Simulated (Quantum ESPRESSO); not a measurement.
# BaZrO3 (Pm-3m): functionals and potentials for phonons, part 3 of 7

Aim: how far do the phonons of BaZrO3 (Pm-3m) hang on the functional and the potentials?

Quantum ESPRESSO 7.5; DFT LDA, scalar-relativistic, plane waves, PseudoDojo norm-conserving pseudopotentials.

So far, mean static dielectric tensor (ions relaxed, fixed cell): step 6 (modes with the sum rule) 63.6.

### 8. Relaxation, PBE+D3(BJ), GBRV ultrasoft

Each level has its own equilibrium cell, and frequencies belong to that cell.

The potential files change with the level, under the same file names as before.

This step: DFT PBE+D3(BJ), scalar-relativistic, plane waves, GBRV ultrasoft pseudopotentials (Quantum ESPRESSO 7.5).

The input, relax.in:

```
 &control
    calculation='vc-relax',
    prefix='x',
    outdir='./tmp',
    pseudo_dir='./pseudo',
    tprnfor=.true.,
    tstress=.true.,
    forc_conv_thr=2.0d-05,
    etot_conv_thr=1.0d-07,
    nstep=40,
 /
 &system
    ibrav=1,
    celldm(1)=7.84169287,
    nat=5,
    ntyp=3,
    ecutwfc=54,
    ecutrho=324.0,
    occupations='fixed',
    nbnd=22,
    vdw_corr='grimme-d3',
    dftd3_version=4,
    dftd3_threebody=.false.,
 /
 &electrons
    conv_thr=1.0d-11,
    mixing_beta=0.7,
    electron_maxstep=100,
 /
 &ions
 /
 &cell
    press_conv_thr=0.2,
 /
ATOMIC_SPECIES
 Ba    137.3270  Ba.upf
 Zr     91.2240  Zr.upf
 O      15.9990  O.upf
ATOMIC_POSITIONS crystal
 Ba     0.000000000   0.000000000   0.000000000
 Zr     0.500000000   0.500000000   0.500000000
 O      0.000000000   0.500000000   0.500000000
 O      0.500000000   0.000000000   0.500000000
 O      0.500000000   0.500000000   0.000000000
K_POINTS automatic
 6 6 6 0 0 0
```

On the command line:

```console
> OMP_NUM_THREADS=1 mpirun -n 4 pw.x -nk 4 -in relax.in > relax.out
```

Log:

```text
[banners, grids, parts of the stress and lines that vanish by symmetry left out]
[banner, memory and clock lines left out]
Program PWSCF v.7.5

[...]
kinetic-energy cutoff     =      54.0000  Ry
     charge density cutoff     =     324.0000  Ry
     scf convergence threshold =      1.0E-11
[...]
energy convergence thresh.=      1.0E-07
     force convergence thresh. =      2.0E-05
     press convergence thresh. =      2.0E-01
     Exchange-correlation= SLA  PW   PBE  PBE
                           (   1   4   3   4   0   0   0)
[...]
48 Sym. Ops., with inversion, found
[...]
number of k points=    20
[...]
End of self-consistent calculation
[...]
highest occupied, lowest unoccupied level (ev):    10.3449   13.6470
!    total energy              =    -267.18623035 Ry
[...]
convergence has been achieved in  16 iterations
[...]
Exchange-correlation= SLA  PW   PBE  PBE
                           (   1   4   3   4   0   0   0)
[...]
48 Sym. Ops., with inversion, found
[...]
number of k points=    20
[...]
End of self-consistent calculation
[...]
highest occupied, lowest unoccupied level (ev):     9.8019   13.0128
!    total energy              =    -267.19099740 Ry
[...]
convergence has been achieved in  14 iterations
[...]
atom    1 type  1   force =     0.00000000    0.00000000    0.00000000
     atom    2 type  2   force =     0.00000000    0.00000000    0.00000000
     atom    3 type  3   force =     0.00000000    0.00000000    0.00000000
     atom    4 type  3   force =     0.00000000    0.00000000    0.00000000
     atom    5 type  3   force =     0.00000000    0.00000000    0.00000000
     Total force =     0.000000     Total SCF correction =     0.000000
[...]
total   stress  (Ry/bohr**3)                   (kbar)     P=        0.12
[...]
XML data file, charge density, pseudopotentials, collected wavefunctions
```

It took 57 s on 4 MPI ranks of Intel Xeon Platinum 8488C (Sapphire Rapids), shared host; 3.8 min of CPU time.

Relaxation path:

```tsv
step	energy less that of the first step (eV)	largest force (eV/Å)	pressure (GPa)	volume (Å³)
1	0.0000	0.0000	6.93	71.46
2	-0.0606	0.0000	0.85	74.01
3	-0.0616	0.0000	0.06	74.38
4	-0.0616	0.0000	0.00	74.41
5	-0.0616	0.0000	0.00	74.41
6	-0.0649	0.0000	0.01	74.41
```

```tsv
conventional cell, symmetrised	before	after	change
a (Å)	4.150	4.206	+1.4 %
b (Å)	4.150	4.206	+1.4 %
c (Å)	4.150	4.206	+1.4 %
volume (Å³/atom)	14.29	14.88	+4.1 %
```

The relaxed structure:

```
Ba Zr O
1.0
     4.20608    0.00000    0.00000
     0.00000    4.20608    0.00000
     0.00000    0.00000    4.20608
Ba Zr O
1 1 3
Direct
  0.00000 0.00000 0.00000
  0.50000 0.50000 0.50000
  0.00000 0.50000 0.50000
  0.50000 0.00000 0.50000
  0.50000 0.50000 0.00000
```

Read from the output:

```yaml
volume_per_atom: 14.88 Å³
pressure: 0.01200 GPa
gap_on_the_k_mesh: 3.211 eV
```

The volume changes by +4.1 % from the cell with which this run began.

### 9. Self-consistent run for the response, PBE+D3(BJ), GBRV ultrasoft

The input, scf.in:

```
 &control
    calculation='scf',
    prefix='x',
    outdir='./tmp',
    pseudo_dir='./pseudo',
    tprnfor=.true.,
    tstress=.true.,
 /
 &system
    ibrav=1,
    celldm(1)=7.9483396,
    nat=5,
    ntyp=3,
    ecutwfc=45.0,
    ecutrho=270.0,
    occupations='fixed',
    nbnd=22,
    vdw_corr='grimme-d3',
    dftd3_version=4,
    dftd3_threebody=.false.,
 /
 &electrons
    conv_thr=1.0d-12,
    mixing_beta=0.7,
    electron_maxstep=100,
 /
ATOMIC_SPECIES
 Ba    137.3270  Ba.upf
 Zr     91.2240  Zr.upf
 O      15.9990  O.upf
ATOMIC_POSITIONS crystal
 Ba     0.000000000   0.000000000   0.000000000
 Zr     0.500000000   0.500000000   0.500000000
 O      0.000000000   0.500000000   0.500000000
 O      0.500000000   0.000000000   0.500000000
 O      0.500000000   0.500000000   0.000000000
K_POINTS automatic
 8 8 8 0 0 0
```

On the command line:

```console
> OMP_NUM_THREADS=1 mpirun -n 4 pw.x -nk 4 -in scf.in > scf.out
```

Log:

```text
[banners, grids, parts of the stress and lines that vanish by symmetry left out]
[banner, memory and clock lines left out]
Program PWSCF v.7.5

[...]
kinetic-energy cutoff     =      45.0000  Ry
     charge density cutoff     =     270.0000  Ry
     scf convergence threshold =      1.0E-12
[...]
Exchange-correlation= SLA  PW   PBE  PBE
                           (   1   4   3   4   0   0   0)
[...]
48 Sym. Ops., with inversion, found
[...]
number of k points=    35
[...]
End of self-consistent calculation
[...]
highest occupied, lowest unoccupied level (ev):     9.8024   13.0137
!    total energy              =    -267.18955382 Ry
[...]
convergence has been achieved in  16 iterations
[...]
atom    1 type  1   force =     0.00000000    0.00000000    0.00000000
     atom    2 type  2   force =     0.00000000    0.00000000    0.00000000
     atom    3 type  3   force =     0.00000000    0.00000000    0.00000000
     atom    4 type  3   force =     0.00000000    0.00000000    0.00000000
     atom    5 type  3   force =     0.00000000    0.00000000    0.00000000
     Total force =     0.000000     Total SCF correction =     0.000000
[...]
total   stress  (Ry/bohr**3)                   (kbar)     P=        0.99
[...]
XML data file, charge density, pseudopotentials, collected wavefunctions
```

The job ended after 15 s (4 MPI ranks).

Read from the output:

* pressure: 0.09900 GPa

### 10. Hessian of the dispersion term, PBE+D3(BJ), GBRV ultrasoft

The dispersion term is no part of the electronic response, so its second derivatives are made apart and read by ph.x.

The input, d3hess.in:

```
 &input
    prefix='x',
    outdir='./tmp',
    step=0.001,
 /
```

On the command line:

```console
> d3hess.x -in d3hess.in > d3hess.out
```

Log:

```text
[banners, grids, parts of the stress and lines that vanish by symmetry left out]
[banner, memory and clock lines left out]
Program d3hess v.7.5

     ./tmp/x.save/

     IMPORTANT: XC functional enforced from input :
     Exchange-correlation= PBE
                           (   1   4   3   4   0   0   0)
     Any further DFT definition will be discarded
     Please, verify this is what you really want

     G-vector sticks info

     Check: negative core charge=   -0.000002

     negative rho (up, down):  1.545E-01 0.000E+00

     Differentiation step:           0.001000000000
     DFT-D3 version:    4
     DFT-D3 threebody: F
     Using a general (and memory consuming) algorithm for any q

 |G(force)| =   2.2452092802946931E-002  supercell gradient
 |G(force)| =   7.6140249668234823E-008  supercell gradient for atoms in the unit cell
 |G(force)| =   7.6140249668234823E-008  unit cell gradient

     Number of images for CN:    6   6   6

     Number of images for VdW:   12  12  12

     DFT-D3 dispersion forces in the unit cell:
     atom    1 type  1   force =    -0.00000002   -0.00000002   -0.00000002
     atom    2 type  2   force =     0.00000002    0.00000002    0.00000002
     atom    3 type  3   force =    -0.00000000    0.00000000    0.00000000
     atom    4 type  3   force =     0.00000000   -0.00000000    0.00000000
     atom    5 type  3   force =     0.00000000    0.00000000   -0.00000000

     Number of cells replicated along each semiaxis:   12  12  12

     Number of cells used for Hessian allocations:   12  12  12
     Number of cells in the supercell (Hessian):     15625
     Number of atoms in the supercell (Hessian):     78125
     Hessian allocation dimensions:   3515625

     Three body terms in DFT-D3 disabled for Hessian calculation
     Displacement step:    1   1  -1

 |G(force)| =   2.3084346246011224E-002  supercell gradient
 |G(force)| =   2.4121491356834890E-007  supercell gradient for atoms in the unit cell
 |G(force)| =   2.4121491356834890E-007  unit cell gradient
     Displacement step:    1   1   1

 |G(force)| =   2.3084429472585717E-002  supercell gradient
 |G(force)| =   2.6806079384510081E-007  supercell gradient for atoms in the unit cell
 |G(force)| =   2.6806079384510081E-007  unit cell gradient
 |H(unit cell)| =   4.3435225214143389E-007
     Displacement step:    1   2  -1

 |G(force)| =   2.3084279274596504E-002  supercell gradient
 |G(force)| =   2.4077187219138542E-007  supercell gradient for atoms in the unit cell
 |G(force)| =   2.4077187219138542E-007  unit cell gradient
     Displacement step:    1   2   1

 |G(force)| =   2.3084495829725452E-002  supercell gradient
 |G(force)| =   2.6788886882280529E-007  supercell gradient for atoms in the unit cell
 |G(force)| =   2.6788886882280529E-007  unit cell gradient
 |H(unit cell)| =   4.3435225214407298E-007
     Displacement step:    1   3  -1

 |G(force)| =   2.3084266015294952E-002  supercell gradient
 |G(force)| =   2.4024465214591553E-007  supercell gradient for atoms in the unit cell
 |G(force)| =   2.4024465214591553E-007  unit cell gradient
     Displacement step:    1   3   1

 |G(force)| =   2.3084508597374789E-002  supercell gradient
 |G(force)| =   2.6792557355490153E-007  supercell gradient for atoms in the unit cell
 |G(force)| =   2.6792557355490153E-007  unit cell gradient
 |H(unit cell)| =   4.3435225214470206E-007
     Displacement step:    2   1  -1

 |G(force)| =   2.2452195135158972E-002  supercell gradient
 |G(force)| =   4.0605419934644659E-007  supercell gradient for atoms in the unit cell
 |G(force)| =   4.0605419934644659E-007  unit cell gradient
     Displacement step:    2   1   1

 |G(force)| =   2.2452624163690271E-002  supercell gradient
 |G(force)| =   3.7979573613363262E-007  supercell gradient for atoms in the unit cell
 |G(force)| =   3.7979573613363262E-007  unit cell gradient
 |H(unit cell)| =   7.1035220465345104E-007
     Displacement step:    2   2  -1

 |G(force)| =   2.2452170417695923E-002  supercell gradient
 |G(force)| =   4.0588227432635732E-007  supercell gradient for atoms in the unit cell
 |G(force)| =   4.0588227432635732E-007  unit cell gradient
     Displacement step:    2   2   1

 |G(force)| =   2.2452648549868882E-002  supercell gradient
 |G(force)| =   3.7962381109655092E-007  supercell gradient for atoms in the unit cell
 |G(force)| =   3.7962381109655092E-007  unit cell gradient
 |H(unit cell)| =   7.1035220465180472E-007
     Displacement step:    2   3  -1

 |G(force)| =   2.2452156487653960E-002  supercell gradient
 |G(force)| =   4.0591897905605921E-007  supercell gradient for atoms in the unit cell
 |G(force)| =   4.0591897905605921E-007  unit cell gradient
     Displacement step:    2   3   1

 |G(force)| =   2.2452662556526566E-002  supercell gradient
 |G(force)| =   3.7966051582952400E-007  supercell gradient for atoms in the unit cell
 |G(force)| =   3.7966051582952400E-007  unit cell gradient
 |H(unit cell)| =   7.1035220465059061E-007
     Displacement step:    3   1  -1

 |G(force)| =   2.1047486819489220E-002  supercell gradient
 |G(force)| =   1.3965499565975571E-007  supercell gradient for atoms in the unit cell
 |G(force)| =   1.3965499565975571E-007  unit cell gradient
     Displacement step:    3   1   1

[...]
|H(unit cell)| =   1.9089957487071357E-007
[...]
|H(unit cell)| =   1.5542053494072329E-007
[...]
|H(unit cell)| =   1.5542053493919159E-007
[...]
|H(unit cell)| =   1.5542052461611860E-007
[...]
|H(unit cell)| =   1.9089957047949053E-007
[...]
Displacement step:    4   3   1

 |G(force)| =   2.1013858624736245E-002  supercell gradient
 |G(force)| =   1.0546945556364011E-007  supercell gradient for atoms in the unit cell
 |G(force)| =   1.0546945556364011E-007  unit cell gradient
 |H(unit cell)| =   1.5542053104845687E-007
     Displacement step:    5   1  -1

 |G(force)| =   2.1004530089336660E-002  supercell gradient
 |G(force)| =   1.4658499786006947E-007  supercell gradient for atoms in the unit cell
 |G(force)| =   1.4658499786006947E-007  unit cell gradient
     Displacement step:    5   1   1

 |G(force)| =   2.1004906986943527E-002  supercell gradient
 |G(force)| =   1.0520311570484814E-007  supercell gradient for atoms in the unit cell
 |G(force)| =   1.0520311570484814E-007  unit cell gradient
 |H(unit cell)| =   1.5542052462444817E-007
     Displacement step:    5   2  -1

 |G(force)| =   2.1004550713145210E-002  supercell gradient
 |G(force)| =   1.4641307115676893E-007  supercell gradient for atoms in the unit cell
 |G(force)| =   1.4641307115676893E-007  unit cell gradient
     Displacement step:    5   2   1

 |G(force)| =   2.1004886483395904E-002  supercell gradient
 |G(force)| =   1.0546945603818512E-007  supercell gradient for atoms in the unit cell
 |G(force)| =   1.0546945603818512E-007  unit cell gradient
 |H(unit cell)| =   1.5542053050358474E-007
     Displacement step:    5   3  -1

 |G(force)| =   2.1004724646974948E-002  supercell gradient
 |G(force)| =   1.3965499373502442E-007  supercell gradient for atoms in the unit cell
 |G(force)| =   1.3965499373502442E-007  unit cell gradient
     Displacement step:    5   3   1

 |G(force)| =   2.1004756378676201E-002  supercell gradient
 |G(force)| =   1.5607430747126229E-007  supercell gradient for atoms in the unit cell
 |G(force)| =   1.5607430747126229E-007  unit cell gradient
 |H(unit cell)| =   1.9089957102185951E-007

     Writing Hessian on file: ./tmp/x.hess

Note: The following floating-point exceptions are signalling: IEEE_UNDERFLOW_FLAG
```

Wall time 3.8 s (1 thread).

### 11. Zone-centre response, PBE+D3(BJ), GBRV ultrasoft

It starts from a fresh copy of the ground state of step 9.

The input, ph.in:

```
phonons
 &inputph
    prefix='x',
    outdir='./tmp',
    fildyn='g.dyn',
    tr2_ph=1.0d-18,
    epsil=.true.,
 /
0.000000000000 0.000000000000 0.000000000000
```

On the command line:

```console
> OMP_NUM_THREADS=1 mpirun -n 4 ph.x -nk 4 -in ph.in > ph.out
```

Log:

```text
[banners, grids, parts of the stress and lines that vanish by symmetry left out]
[banner, memory and clock lines left out]
Program PHONON v.7.5

[...]
Exchange-correlation= PBE
                           (   1   4   3   4   0   0   0)
[...]
kinetic-energy cut-off    =      45.0000  Ry
     charge density cut-off    =     270.0000  Ry
     convergence threshold     =      1.0E-18
[...]
Exchange-correlation= PBE
                           (   1   4   3   4   0   0   0)
[...]
q = (   0.0000000   0.0000000   0.0000000 )
     49 Sym.Ops. (with q -> -q+G )
     G cutoff =  432.0727  (  37561 G-vectors)     FFT grid: ( 45, 45, 45)
     G cutoff =  288.0485  (  20377 G-vectors)  smooth grid: ( 36, 36, 36)
     number of k points=    35
[...]
Mode symmetry, O_h (m-3m)  point group:
[...]
Dielectric constant
[...]
End of electric fields calculation
          Dielectric constant in cartesian axis
[...]
freq (    2) =       0.120896 [THz] =       4.032654 [cm-1]
     freq (    3) =       0.120896 [THz] =       4.032654 [cm-1]
     freq (    4) =       3.052134 [THz] =     101.808217 [cm-1]
     freq (    5) =       3.052134 [THz] =     101.808217 [cm-1]
     freq (    6) =       3.052134 [THz] =     101.808217 [cm-1]
     freq (    7) =       5.628147 [THz] =     187.734774 [cm-1]
     freq (    8) =       5.628147 [THz] =     187.734774 [cm-1]
     freq (    9) =       5.628147 [THz] =     187.734774 [cm-1]
     freq (   10) =       5.673370 [THz] =     189.243261 [cm-1]
     freq (   11) =       5.673370 [THz] =     189.243261 [cm-1]
     freq (   12) =       5.673370 [THz] =     189.243261 [cm-1]
     freq (   13) =      14.698573 [THz] =     490.291605 [cm-1]
     freq (   14) =      14.698573 [THz] =     490.291605 [cm-1]
     freq (   15) =      14.698573 [THz] =     490.291605 [cm-1]
[...]
Mode symmetry, O_h (m-3m)  point group:
     freq (   1-   3) =          4.0  [cm-1]   --> T_1u G_15  G_4- I
     freq (   4-   6) =        101.8  [cm-1]   --> T_1u G_15  G_4- I
     freq (   7-   9) =        187.7  [cm-1]   --> T_1u G_15  G_4- I
     freq (  10-  12) =        189.2  [cm-1]   --> T_2u G_25  G_5-
     freq (  13-  15) =        490.3  [cm-1]   --> T_1u G_15  G_4- I
```

The job ended after 7.5 min (4 MPI ranks; 30 min of CPU time).

Numbers from this step:

* miss of the charge sum rule: 0.005830 e
* largest acoustic frequency at the zone centre before the sum rule: 4.03 cm⁻¹
* highest optical zone-centre mode (no LO-TO term): 490.3 cm⁻¹
* lowest optical zone-centre mode: 101.8 cm⁻¹
* mean high-frequency dielectric constant: 4.866
* largest Born charge in size (third of the trace): 6.119 e

Born charge (rows field, columns displacement), before the sum rule (e), principal values of the symmetric part by kind of site:

```tsv
atom	atoms with these values	low	middle	high	mean
Ba1	1	2.76	2.76	2.76	2.76
Zr2	1	6.12	6.12	6.12	6.12
O3	3	-4.85	-2.01	-2.01	-2.96
```

In full for Ba1:

```
2.76 0.00 0.00
0.00 2.76 0.00
0.00 0.00 2.76
```

The acoustic modes at Γ come out as far as 4.0 cm⁻¹ from zero, where they should vanish, a small numerical error; the Born charges miss their sum rule by 0.0058 e, which is good.

### 12. Modes with the sum rule, PBE+D3(BJ), GBRV ultrasoft

The input, dynmat.in:

```
 &input
    fildyn='g.dyn',
    asr='simple',
    fileig='dynmat.eig',
    lperm=.true.,
 /
```

On the command line:

```console
> dynmat.x -in dynmat.in > dynmat.out
```

Log:

```text
[banners, grids, parts of the stress and lines that vanish by symmetry left out]
[banner, memory and clock lines left out]
Program DYNMAT v.7.5

     Reading Dynamical Matrix from file g.dyn
     ...Force constants read
     ...epsilon and Z* read
     A direction for q was not specified:TO-LO splitting will be absent

     Polarizability (A^3 units)
     multiply by 0.436918 for Clausius-Mossotti correction
        22.893692    0.000000    0.000000
         0.000000   22.893692    0.000000
[...]
IR activities are in (D/A)^2/amu units

# mode   [cm-1]    [THz]      IR
    1     -0.00   -0.0000    0.0000
    2      0.00    0.0000    0.0000
[...]
14    490.23   14.6968   18.5528
   15    490.23   14.6968   18.5528

Electronic dielectric permittivity tensor (relative, adimensional)
[...]
... with zone-center polar mode contributions
[...]
0.000000   61.254958   -0.000000
        -0.000000   -0.000000   61.254958

[end of the log left out, with the tail of the file of modes that dynmat.x writes under the same name]
```

Run time: 0.58 s. Hardware: 1 thread.

This step gave:

```yaml
highest_optical_zone_centre_mode_no_lo_to_term: 490.2 cm⁻¹
lowest_optical_zone_centre_mode: 101.7 cm⁻¹
mean_static_dielectric_constant: 61.26
```

Unit eigenvectors of the mass-weighted matrix after the sum rule; no LO-TO term. The modes at Γ (shares of kinetic energy by element, %):

```tsv
mode	frequency (cm⁻¹)	Ba %	Zr %	O %
1	0.0	50	33	17
2	0.0	50	33	17
3	0.0	50	33	17
4	101.7	44	11	45
5	101.7	44	11	45
6	101.7	44	11	45
7	187.6	6	55	39
8	187.6	6	55	39
9	187.6	6	55	39
10	189.1	0	0	100
11	189.1	0	0	100
12	189.1	0	0	100
13	490.2	0	1	99
14	490.2	0	1	99
15	490.2	0	1	99
```

With PBE+D3(BJ) and GBRV ultrasoft the highest optical mode lies at 490 cm⁻¹, -6.5 % from the first level, in a cell 4.1 % larger.

(Continued in part 4 of 7.)

[Host names and launcher messages were left out of these logs when they were recorded.]

[Logs are printed without paths, hosts, clocks, repeated set-up lines and the standing remarks that a program may print on its own settings, such as how far it seeks lower states.]

[Hosts, paths, dates, database ids (printed as entryN), source tags and the programs' standing remarks are cut or masked in the printed files.]
